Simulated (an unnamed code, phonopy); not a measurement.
## TiO2 (Rutile): energy less the reference against volume, fitted and tested on a withheld row

System: TiO2 (Rutile), 2 Ti and 4 O in the cell, space group P4_2/mnm. From the study “TiO2 (Rutile, P4_2/mnm): a volume series of phonon spectra”.

Method: DFT LDA, scalar-relativistic, plane waves, PAW; PAW set soft_1 (unnamed code). Settings shared by all rows: cutoff 420 eV. Imaginary modes appear at V/V0 = 1.03 and 1.05, so too few stable volumes remain for a free-energy fit.

The table, with one value held back:

| volume (Å³/atom) | energy less the reference (meV/atom) |
| --- | --- |
| 9.76 | 7.29 |
| 9.9109 | 1.78 |
| 10.062 | 0.00 |
| 10.213 | ? |
| 10.364 | 6.46 |
| 10.565 | 17.25 |

Q: What energy less the reference should the row at volume = 10.213 Å³/atom hold? Fit a suitable law to the other rows.

**Law.** Energy against volume follows the Birch–Murnaghan form, which is a polynomial in the Eulerian strain: second order (which fixes B′ at 4), a parabola in t = (V/10.213)^(−2/3) − 1. In symbols, E = c0 + c1 t + c2 t², with energy less the reference in meV/atom.

**Fit.** Least squares on 5 rows gives c0 = 1.6345, c1 = -328.14 and c2 = 16658.3.

| volume (Å³/atom) | t | computed | fit | computed − fit |
| --- | --- | --- | --- | --- |
| 9.76 | 0.030708 | 7.29 | 7.266 | 0.024 |
| 9.9109 | 0.020219 | 1.78 | 1.810 | -0.030 |
| 10.062 | 0.0099798 | 0.00 | 0.019 | -0.019 |
| 10.364 | -0.0097368 | 6.46 | 6.409 | 0.051 |
| 10.565 | -0.022337 | 17.25 | 17.276 | -0.026 |

The slope vanishes at t = 0.009849, so the minimum lies at V = 10.213 × (1 + t)^(−3/2) = 10.06 Å³/atom. There B = V d²E/dV² = (4/9)(1 + t)² (d²E/dt²) / V = 240 GPa.

**Prediction.** At volume = 10.213 Å³/atom, t = 0, so the law predicts 1.635 meV/atom. The computed value is 1.68 meV/atom, 0.045 above the prediction. The row lies between fitted rows, so this is an interpolation. The miss is 1.4 times the rms residual of the fit, 0.032.

Wall times in the study that this comes from, which may hold more runs than are used here (unnamed code, LDA, TiO2, 6 atoms, cutoff 420 eV), all on 1 × NVIDIA GB200 with 18 threads of Arm Neoverse V2, shared host:

| run | k-mesh | q-mesh | runs | wall time |
| --- | --- | --- | --- | --- |
| SCF | 4×4×6 | – | 1 | 1.4 s |
| cell relaxation | 6×6×10 | – | 1 | 5.3 s |
| cell relaxation | 6×6×12 | – | 6 | 2 to 7.7 s each |
| DFPT phonons | 6×6×12 | 2×2×4 | 6 | 13 to 25 s each |

[Hosts, paths, dates, database ids (printed as entryN), source tags and the programs' standing remarks are cut or masked in the printed files.]

[A step with changed settings may run another functional than the one named; its input shows which.]
